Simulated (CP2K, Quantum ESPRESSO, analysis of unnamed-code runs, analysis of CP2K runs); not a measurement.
# V_O in SiO2 (P4_2/mnm): levels and formation energies (CP2K)

Question: at which Fermi levels does V_O in SiO2 (P4_2/mnm) change its charge? Model: a cell of 72 host atoms with 1 O taken out.

Main program and level: CP2K 2026.2; CP2K Gaussian and plane waves DFT, PBEsol, SR-DZVP basis, GTH potentials; charged supercells in a uniform background, point-charge correction with alignment at far sites; energies and band edges count from a defect-free reference that was run again at each level.

## 1. The structure

The cell holds 71 atoms: 24 Si and 47 O. Its edges and angles: a = 8.360 Å, b = 8.360 Å, c = 8.010 Å, α = 90.0°, β = 90.0°, γ = 90.0°. It derives from SiO2 (space group P4_2/mnm). Nearest the centre at fractional (0.401, 0.596, 0.501): Si60 at 1.78 Å, Si66 at 1.78 Å, Si26 at 1.81 Å, O46 at 2.30 Å, O28 at 2.54 Å, O10 at 2.54 Å, O33 at 2.54 Å, O16 at 2.54 Å.

Screening for the image-charge correction: ε∞ = (3.37, 3.37, 3.54), ε0 = (11.39, 11.39, 8.97), from a response run on this crystal (DFPT, PBEsol, Quantum ESPRESSO) at that run's own cell.

The cell's shortest repeat is 8.0 Å.

The lattice is that of the generated start and is not relaxed at this level, so the cell is under some stress. The defect cells started from host positions that belonged to a slightly different cell and were relaxed from there (far atoms can keep part of that offset, which is not corrected); the defect-free reference was therefore run again, with its atoms relaxed in this cell from the symmetric sites after random displacements of about 0.02 Å, and all energies, band edges, site potentials and the largest displacements by state count from it. The distances above are those of the first positions.

## 2. Band edges

Levels are counted from the valence top, which comes from the defect-free supercell, zone centre alone; the energy of the host comes from the defect-free supercell at the defects' own k-points, so that the host's part of the sampling error cancels.

The reference run again (same program, basis, grids and k-point as the defect cells; input and log not shown here) gives a total energy of -23539.822 eV, 1.380 eV below the mismatched cell, a highest filled level at 9.068 eV and a lowest empty one at 14.507 eV on its own zero.

The gap at this level is 5.44 eV. The plane-wave run of the sampling test gives 5.56 eV with the same functional, on its own k-points and positions; whether basis, potentials, k-points or positions make the difference was not traced.

Test of the sampling: at the zone centre alone the host's energy lies 19 meV an atom above its value on a dense mesh of the primitive cell, both taken in plane waves, close enough for the relaxations, while formation energies at this sampling may be off by a tenth of an eV or more.

## 3. Relaxing each charge state

Each state starts from the atoms near the defect displaced at random, so that no symmetry of the ideal site is imposed. An odd electron count needs spin polarisation, and the total moment is held fixed to keep the state apart from its neighbours in spin. Basis functions without a nucleus stand at the vacant site, for electrons that may collect there. Charge +1 is shown in full.

Contents of defect.inp:

```
&GLOBAL
  PROJECT defect
  RUN_TYPE GEO_OPT
  PRINT_LEVEL LOW
&END GLOBAL
&FORCE_EVAL
  METHOD QS
  &DFT
    BASIS_SET_FILE_NAME BASIS_MOLOPT
    POTENTIAL_FILE_NAME GTH_POTENTIALS
    UKS T
    MULTIPLICITY 2
    CHARGE 1
    &MGRID
      CUTOFF 500
      REL_CUTOFF 45
      NGRIDS 5
    &END MGRID
    &QS
      METHOD GPW
      EPS_DEFAULT 1.0E-10
      EXTRAPOLATION USE_PREV_P
    &END QS
    &SCF
      SCF_GUESS ATOMIC
      EPS_SCF 1.0E-5
      MAX_SCF 150
      ADDED_MOS 16 16
      CHOLESKY OFF
      EPS_EIGVAL 1.0E-7
      &DIAGONALIZATION ON
        ALGORITHM STANDARD
      &END DIAGONALIZATION
      &MIXING ON
        METHOD BROYDEN_MIXING
        ALPHA 0.2
        BETA 1.5
        NBUFFER 8
      &END MIXING
      &SMEAR ON
        METHOD FERMI_DIRAC
        ELECTRONIC_TEMPERATURE [K] 116.045
        FIXED_MAGNETIC_MOMENT 1
      &END SMEAR
    &END SCF
    &XC
      &XC_FUNCTIONAL
        &GGA_X_PBE_SOL
        &END GGA_X_PBE_SOL
        &GGA_C_PBE_SOL
        &END GGA_C_PBE_SOL
      &END XC_FUNCTIONAL
    &END XC
    &PRINT
      &KPOINTS ON
      &END KPOINTS
      &MULLIKEN ON
        &EACH
          QS_SCF 0
          GEO_OPT 0
          CELL_OPT 0
          MD 0
        &END EACH
        ADD_LAST NUMERIC
      &END MULLIKEN
      &MO ON
        ENERGIES T
        OCCUPATION_NUMBERS T
        &EACH
          QS_SCF 0
          GEO_OPT 0
          CELL_OPT 0
          MD 0
        &END EACH
        ADD_LAST NUMERIC
      &END MO
      &E_DENSITY_CUBE ON
        STRIDE 2 2 2
        &EACH
          QS_SCF 0
          GEO_OPT 0
          CELL_OPT 0
          MD 0
        &END EACH
        ADD_LAST NUMERIC
      &END E_DENSITY_CUBE
      &V_HARTREE_CUBE ON
        STRIDE 2 2 2
        &EACH
          QS_SCF 0
          GEO_OPT 0
          CELL_OPT 0
          MD 0
        &END EACH
        ADD_LAST NUMERIC
      &END V_HARTREE_CUBE
    &END PRINT
  &END DFT
  &SUBSYS
    &CELL
      A 8.3600000000 0.0000000000 0.0000000000
      B 0.0000000000 8.3600000000 0.0000000000
      C 0.0000000000 0.0000000000 8.0100000000
      PERIODIC XYZ
    &END CELL
    &COORD
      Si  -0.0014494861 -0.0225946667 -0.0486154167
      Si  2.0891887417 2.1153177991 1.2710282003
      O   1.2638855139 1.2779483333 -0.0487794167
      O   2.8857353543 2.9187380035 -0.0336816812
      O   0.8287784071 3.3767438334 1.3559944507
      O   3.3545015139 0.7786953333 1.3060115833
      Si  -0.0011934861 -0.0227986667 2.6601385833
      Si  2.0645690241 2.1191849956 4.0323957378
      O   1.2188495968 1.2645893599 2.6772280410
      O   2.8744155321 2.8543443050 2.6709304031
      O   0.8113210045 3.3812249190 3.9666095075
      O   3.3182750423 0.8126697693 4.0200080197
      Si  -0.0015464861 -0.0227956667 5.3688805833
      Si  2.0722573611 2.1160956011 6.6933621483
      O   1.2844910737 1.2718604011 5.3235904601
      O   2.9342523618 2.9194120862 5.3958521610
      O   0.8587193891 3.3683559161 6.7576007552
      O   3.3541245139 0.7787843333 6.7234315833
      Si  -0.0009984861 4.1817733333 -0.0481504167
      Si  2.1000768592 6.3296032542 1.2867591143
      O   1.2408172023 5.4824591213 -0.0043150079
      O   2.8900464307 7.0564260269 -0.0172183308
      O   0.8238685139 7.5853373333 1.3059275833
      O   3.3186557251 5.0036629856 1.2778338973
      Si  0.0451504889 4.1998678016 2.6542139711
      Si  2.0830507391 6.3243942466 3.9853573577
      O   1.2764543456 5.4546343268 2.7002769596
      O   2.9035346326 7.1302832071 2.6388216990
      O   0.8601564684 7.6188426824 4.0086454267
      Si  0.0173990287 4.2279929198 5.3686440350
      Si  2.0455551754 6.2776692044 6.7002424838
      O   1.2162528257 5.4949138728 5.3675505062
      O   2.8939921438 7.1156825693 5.4042861688
      O   0.8234905139 7.5852253333 6.7233945833
      O   3.3968381103 5.0058441197 6.7397953226
      Si  4.1795875139 -0.0229326667 -0.0485664167
      Si  6.2703475139 2.0792603333 1.3059025833
      O   5.4453475139 1.2773673333 -0.0484424167
      O   7.0962505139 2.8811443333 -0.0480174167
      O   5.0394065756 3.3460290484 1.3202921690
      O   7.5357705139 0.7789593333 1.3061495833
      Si  4.1871888790 -0.0020861032 2.6157293061
      Si  6.2656609704 2.0669034511 4.0628117442
      O   5.4841304577 1.2774863594 2.6289887609
      O   7.0961945139 2.8811243333 2.6600235833
      O   5.0181653272 3.4077583084 3.9747644239
      O   7.5358525139 0.7789423333 4.0149055833
      Si  4.1314667657 -0.0156627172 5.3809719371
      Si  6.2704705139 2.0794723333 6.7232295833
      O   5.4616382337 1.3152478403 5.3975688021
      O   7.0885464640 2.9000670768 5.4145230934
      O   5.0310450939 3.4058180346 6.6884435628
      O   7.5359585139 0.7791683333 6.7234955833
      Si  4.1459640116 4.1856371186 -0.0842208852
      Si  6.3011744697 6.3243273773 1.3005677109
      O   5.4585524544 5.4999638374 -0.0936350998
      O   7.0959325139 7.0868803333 -0.0484704167
      O   4.9889240629 7.5796027100 1.3529748421
      O   7.5364645139 4.9840213333 1.3061505833
      Si  4.1433636855 4.1904145781 2.6278408587
      Si  6.2214213156 6.2766830726 4.0166379862
      O   5.4158191345 5.4587193957 2.6921086756
      O   7.1415664642 7.0722522730 2.6729053220
      O   5.0381002390 7.5713895303 3.9800578055
      O   7.5437203516 4.9729963155 4.0626408267
      Si  4.1740508366 4.1950053420 5.4172590612
      Si  6.2346650844 6.2591736669 6.7002596630
      O   5.4350621497 5.5101888451 5.4091026274
      O   7.0689626510 7.0529206885 5.3938722312
      O   5.0525323959 7.5746862455 6.7333992158
      O   7.5365515139 4.9839883333 6.7231985833
      Og 3.3553695139 4.9841703333 4.0146875833
    &END COORD
    &KIND Og
      ELEMENT O
      BASIS_SET DZVP-MOLOPT-SR-GTH-q6
      GHOST T
    &END KIND
    &KIND Si
      BASIS_SET DZVP-MOLOPT-SR-GTH-q4
      POTENTIAL GTH-PBE-q4
    &END KIND
    &KIND O
      BASIS_SET DZVP-MOLOPT-SR-GTH-q6
      POTENTIAL GTH-PBE-q6
    &END KIND
    &PRINT
      &ATOMIC_COORDINATES ON
      &END ATOMIC_COORDINATES
      &CELL ON
      &END CELL
    &END PRINT
  &END SUBSYS
  &PRINT
    &FORCES ON
    &END FORCES
  &END PRINT
&END FORCE_EVAL
&MOTION
  &GEO_OPT
    OPTIMIZER BFGS
    MAX_ITER 80
    MAX_FORCE [eV*angstrom^-1] 0.04
    RMS_FORCE [eV*angstrom^-1] 0.04
    MAX_DR 5.0E-2
    RMS_DR 3.0E-2
  &END GEO_OPT
  &CONSTRAINT
    &FIXED_ATOMS
      LIST 72
    &END FIXED_ATOMS
  &END CONSTRAINT
  &PRINT
    &TRAJECTORY ON
    &END TRAJECTORY
    &CELL ON
    &END CELL
    &FORCES ON
    &END FORCES
    &RESTART OFF
    &END RESTART
    &RESTART_HISTORY OFF
    &END RESTART_HISTORY
  &END PRINT
&END MOTION
```

Run with:

```sh
> OMP_NUM_THREADS=1 cp2k.psmp -i defect.inp -o defect.out
```

Numbers of over 12 decimals in the logs are rounded to 6 here.

Log:

```text
CP2K| version string:                                       CP2K version 2026.2
 CP2K| Input file name                                                defect.inp

[...]
GLOBAL| Basis set file name                                        BASIS_MOLOPT
 GLOBAL| Potential file name                                      GTH_POTENTIALS
[...]
GLOBAL| Project name                                                     defect
 GLOBAL| Run type                                                        GEO_OPT
[...]
GLOBAL| Total number of message passing processes                             1
 GLOBAL| Number of threads for this process                                    1
[...]
CELL| Volume [angstrom^3]:                                           559.815696
 CELL| Vector a [angstrom]:       8.360     0.000     0.000   |a| =     8.360000
 CELL| Vector b [angstrom]:       0.000     8.360     0.000   |b| =     8.360000
 CELL| Vector c [angstrom]:       0.000     0.000     8.010   |c| =     8.010000
 CELL| Angle (b,c), alpha [degree]:                                    90.000000
 CELL| Angle (a,c), beta  [degree]:                                    90.000000
 CELL| Angle (a,b), gamma [degree]:                                    90.000000
 CELL| Numerically orthorhombic:                                             YES
 CELL| Periodicity                                                           XYZ

[...]
TOTAL NUMBERS AND MAXIMUM NUMBERS

  Total number of            - Atomic kinds:                                   3
                             - Atoms:                                         72
[...]
MO| Sum:                                                             189.000000
 MO| E(Fermi):            0.500890 a.u.         13.629897 eV
 MO| Band gap:            0.151435 a.u.          4.120746 eV

 MO| BETA EIGENVALUES AND OCCUPATION NUMBERS
 MO|
 MO|  Index      Eigenvalue [a.u.]        Eigenvalue [eV]             Occupation
 [... lower levels ...]
[...]
MO|    203               0.624946              17.005659               0.000000
 MO|    204               0.625285              17.014873               0.000000
 MO| Sum:                                                             188.000000
 MO| E(Fermi):            0.398822 a.u.         10.852512 eV
 MO| Band gap:            0.084414 a.u.          2.297030 eV

  Integrated spin density:                                          1.0000000000
  Integrated absolute spin density:                                 1.0411325015

 The sum of alpha and beta density is written in Cube    file format to the file:

 defect-ELECTRON_DENSITY-1_13.cube

 The spin density is written in Cube    file format to the file:

 defect-SPIN_DENSITY-1_13.cube

 !-----------------------------------------------------------------------------!
                     Mulliken Population Analysis

 #  Atom  Element  Kind  Atomic population (alpha,beta) Net charge  Spin moment
       1     Si       1         1.504091     1.501866     0.994043     0.002225
       2     Si       1         1.507903     1.500360     0.991737     0.007543
       3     O        2         3.239012     3.239134    -0.478146    -0.000122
[...]
71     O        2         3.240587     3.241165    -0.481752    -0.000578
      72     O        3         0.125473    -0.063716    -0.061758     0.189189
 # Total charge and spin      189.000000   188.000000     1.000000     1.000000

 !-----------------------------------------------------------------------------!

 ENERGY| Total FORCE_EVAL ( QS ) energy [hartree]           -849.318155
[key lines of the parts left out:]
Fermi energy:                                                 0.449856
Total energy (extrapolated to T->0):                       -849.318155
```

Elapsed: 60 min, on 1 thread of Arm Neoverse V1, shared host; peak memory 2 GiB.

The trajectory file begins after the first move, so step 0 below is not the start; the moves count from the displaced start. The last entry is the final structure solved once more.

The steps of the relaxation:

| step | energy less that of the first step (eV) |
| --- | --- |
| 0 | 0.0000 |
| 1 | -1.1047 |
| 2 | -1.4082 |
| 3 | -1.5208 |
| 4 | -1.5755 |
| 5 | -1.6004 |
| 6 | -1.6098 |
| 7 | -1.6215 |
| 8 | -1.6207 |
| 9 | -1.6325 |
| 10 | -1.6350 |
| 11 | -1.6366 |
| 12 | -1.6374 |
| 13 | -1.6374 |

The atoms that moved most (Å, the mean shift of all atoms taken out):

| atom | dx | dy | dz | length |
| --- | --- | --- | --- | --- |
| O33 | 0.034 | -0.080 | -0.098 | 0.131 |
| Si26 | -0.108 | 0.062 | 0.022 | 0.126 |
| O28 | 0.026 | -0.096 | 0.069 | 0.121 |
| O32 | 0.094 | -0.045 | -0.059 | 0.120 |
| O56 | -0.012 | -0.024 | 0.096 | 0.099 |
| O17 | -0.037 | 0.021 | -0.083 | 0.094 |
| Si54 | 0.035 | 0.001 | 0.085 | 0.092 |
| O68 | -0.010 | -0.037 | -0.083 | 0.091 |

Neighbours of the ideal centre at the end:

| atom | distance (Å) |
| --- | --- |
| Si66 | 1.795 |
| Si60 | 1.810 |
| Si26 | 1.989 |
| O46 | 2.241 |
| O16 | 2.456 |
| O10 | 2.465 |
| O32 | 2.471 |
| O27 | 2.481 |
| O33 | 2.484 |
| O28 | 2.493 |
| O68 | 2.500 |
| O62 | 2.511 |

Energies on the run's own zero. States near gap, by row:

| spin | k | band | energy (eV) | filled by count |
| --- | --- | --- | --- | --- |
| up | 0 | 185 | 7.835 | 1 |
| up | 0 | 186 | 7.976 | 1 |
| up | 0 | 187 | 8.013 | 1 |
| up | 0 | 188 | 8.866 | 1 |
| up | 0 | 189 | 9.828 | 1 |
| up | 0 | 190 | 13.95 | 0 |
| up | 0 | 191 | 14.17 | 0 |
| up | 0 | 192 | 14.6 | 0 |
| up | 0 | 193 | 15.48 | 0 |
| down | 0 | 184 | 7.804 | 1 |
| down | 0 | 185 | 7.851 | 1 |
| down | 0 | 186 | 7.982 | 1 |
| down | 0 | 187 | 8.019 | 1 |
| down | 0 | 188 | 8.874 | 1 |
| down | 0 | 189 | 11.17 | 0 |
| down | 0 | 190 | 14.6 | 0 |
| down | 0 | 191 | 14.72 | 0 |
| down | 0 | 192 | 14.95 | 0 |

The states that were run, at the zone centre alone, on 1 thread of Arm Neoverse V1, shared host:

| charge | moment (μB) | outcome | structures computed | largest displacement of a host atom from its site (Å) | lowest empty less highest filled level (eV) | time |
| --- | --- | --- | --- | --- | --- | --- |
| 0 | 0 | converged | 16 | 0.08 | 4.43 | 30 min |
| +2 | 0 | converged | 17 | 0.23 | 2.60 | 34 min |
| −1 | 1 | not converged | - | - | - | 46 min |
| +1 | 1 | converged | 14 | 0.16 | 1.34 | 60 min |

Against the host's sites the lattice moves most at charge +2 (0.23 Å); the smallest move among the states is 0.08 Å.

## 4. Corrections and levels

A charged cell interacts with its images and the background. The point-charge term, screened by the static dielectric constant, takes that out, and the potential far from the defect is aligned with the host's. Chemical potentials: O (O2 molecule) and Si (diamond), run alike.

By state, in eV; the first energy still holds the atoms taken out or put in:

| charge | moment (μB) | energy over the host, electrons at the valence top | point-charge term | potential shift at far sites | its spread | correction |
| --- | --- | --- | --- | --- | --- | --- |
| 0 | 0 | 438.996 | 0.000 | - | - | 0.000 |
| +1 | 1 | 437.766 | 0.235 | -0.166 | 0.081 | 0.069 |
| +2 | 0 | 436.330 | 0.941 | -0.213 | 0.194 | 0.514 |

Potentials at atomic sites for charge +1, some of the atoms; distances and the model charge refer to the site on which the defect was built:

| atom | distance from that site (Å) | potential less the host's (eV) | point-charge model (eV) |
| --- | --- | --- | --- |
| Si66 | 1.795 | 0.231 | -0.284 |
| O27 | 2.481 | -0.102 | -0.114 |
| O11 | 3.010 | -0.126 | -0.050 |
| O40 | 3.529 | -0.386 | 0.039 |
| O5 | 4.007 | -0.058 | 0.068 |
| Si54 | 4.151 | -0.179 | 0.052 |
| O9 | 4.424 | -0.097 | 0.061 |
| O4 | 4.517 | -0.052 | 0.074 |
| O6 | 4.935 | 0.021 | 0.081 |
| O38 | 5.807 | -0.071 | 0.117 |
| O41 | 6.471 | -0.232 | 0.122 |

Over the charge states the far sites scatter by a standard deviation of up to 0.19 eV about the model, a measure of how poorly the alignment is known.

Limit set by the element alone; other compounds of these elements are not counted. Chemical potentials from the elements' reference states: O 0.00 eV, Si -8.06 eV. Formation energies (O-rich), with the Fermi level at the valence top and at the conduction bottom (gap 5.44 eV):

| charge | at valence top (eV) | at conduction bottom (eV) | correction included (eV) |
| --- | --- | --- | --- |
| +2 | 3.90 | 14.78 | 0.51 |
| +1 | 4.89 | 10.33 | 0.07 |
| 0 | 6.05 | 6.05 | 0.00 |

```csv
Fermi level (eV),lowest formation energy (eV)
0.00,3.90
0.49,4.89
0.99,5.88
1.48,6.05
1.98,6.05
2.47,6.05
2.97,6.05
3.46,6.05
3.96,6.05
4.45,6.05
4.95,6.05
5.44,6.05
```

Limit set by the element alone; other compounds of these elements are not counted. Chemical potentials from the elements' reference states: Si 0.00 eV, O -4.03 eV. Formation energies (Si-rich), with the Fermi level at the valence top and at the conduction bottom (gap 5.44 eV):

| charge | at valence top (eV) | at conduction bottom (eV) | correction included (eV) |
| --- | --- | --- | --- |
| +2 | -0.13 | 10.75 | 0.51 |
| +1 | 0.86 | 6.30 | 0.07 |
| 0 | 2.02 | 2.02 | 0.00 |

(Fermi level (eV), lowest formation energy (eV)): (0.00, -0.13), (0.49, 0.86), (0.99, 1.85), (1.48, 2.02), (1.98, 2.02), (2.47, 2.02), (2.97, 2.02), (3.46, 2.02), (3.96, 2.02), (4.45, 2.02), (4.95, 2.02), (5.44, 2.02)

So at this level: (+2/+1) at 0.99 eV (1.44 without the correction) and (+1/0) at 1.16 eV (1.23 without the correction), in a gap of 5.44 eV. At the zone centre alone a defect band is sampled at one point, which in cells of this size can move these levels by tenths of an eV or more.

Charge transition levels, in eV, zero at the valence-band top of the host:

|  | conduction bottom | valence top |
| --- | --- | --- |
| V_O | 5.44 | 0.00 |

|  | level | energy (eV) |
| --- | --- | --- |
| V_O | (+2/+1) | 0.99 |
| V_O | (+1/0) | 1.16 |

## 5. What came out

| Quantity | Value |
| --- | --- |
| gap of the host (CP2K, PBEsol) | 5.44 eV |
| level (plus 2/plus 1), CP2K, PBEsol, SR-DZVP, with orbitals at the vacancy, Γ | 0.99 eV above the valence top |
| level (plus 1/0), CP2K, PBEsol, SR-DZVP, with orbitals at the vacancy, Γ | 1.16 eV above the valence top |

What this shows: At the level trusted most (CP2K, PBEsol, SR-DZVP, with orbitals at the vacancy, Γ) the charge changes at 0.99 eV (+2/+1) and 1.16 eV (+1/0) above the valence top, in a gap of 5.44 eV. Charge −1 was not obtained at that level, so the range of the outermost state is not bounded on that side. Of the charges placed (0, +1 and +2), the lowest changes at 0.99 eV (+2/+1) and 1.16 eV (+1/0) above the valence top, in a gap of 5.44 eV. Runs with CP2K Gaussian and plane waves DFT, HSE06, UZH-DZVP basis, GTH potentials, ADMM dz (one or more hit the time limit) and Quantum ESPRESSO plane-wave DFT, PBEsol, PseudoDojo 0.4.1 SR PBEsol standard potentials (one or more hit the time limit) were made too; they are left aside, since no levels on a mended reference were formed for them. Not obtained: charge −1 with moment 1 μB (not converged). The formation energy turns negative for some Fermi levels (Si-rich), which would push the Fermi level away from there. Only the charges 0, +1 and +2 were placed; others may be stable too. Keep in mind: sampling at the zone centre alone can move energies of charged and open-shell states by tenths of an eV or more in cells of this size; the images are only 8.0 Å apart; PBEsol makes the gap too small and tends to spread out bound carriers; where a gas molecule sets a chemical potential or the host's formation energy, its binding is uncorrected.

[Logs are printed without paths, hosts, clocks, repeated set-up lines and the standing remarks that a program may print on its own settings, such as how far it seeks lower states.]

[Hosts, paths, dates, database ids (printed as entryN), source tags and the programs' standing remarks are cut or masked in the printed files.]

[For some hosts the program warned that the k-mesh of the response run may be too coarse for force constants and the static dielectric constant; such warnings are not shown here.]

[Charge tables in the logs are Mulliken or Hirshfeld populations, whose sizes and signs can differ; where basis functions stand at a vacancy, SIESTA counts their charge against the missing atom's valence.]

[In relaxation paths of CP2K, step 0 can be the structure after the first move, since the trajectory file begins there, and the last row can be the final structure solved once more.]

[This study's Quantum ESPRESSO runs used version 7.5.]
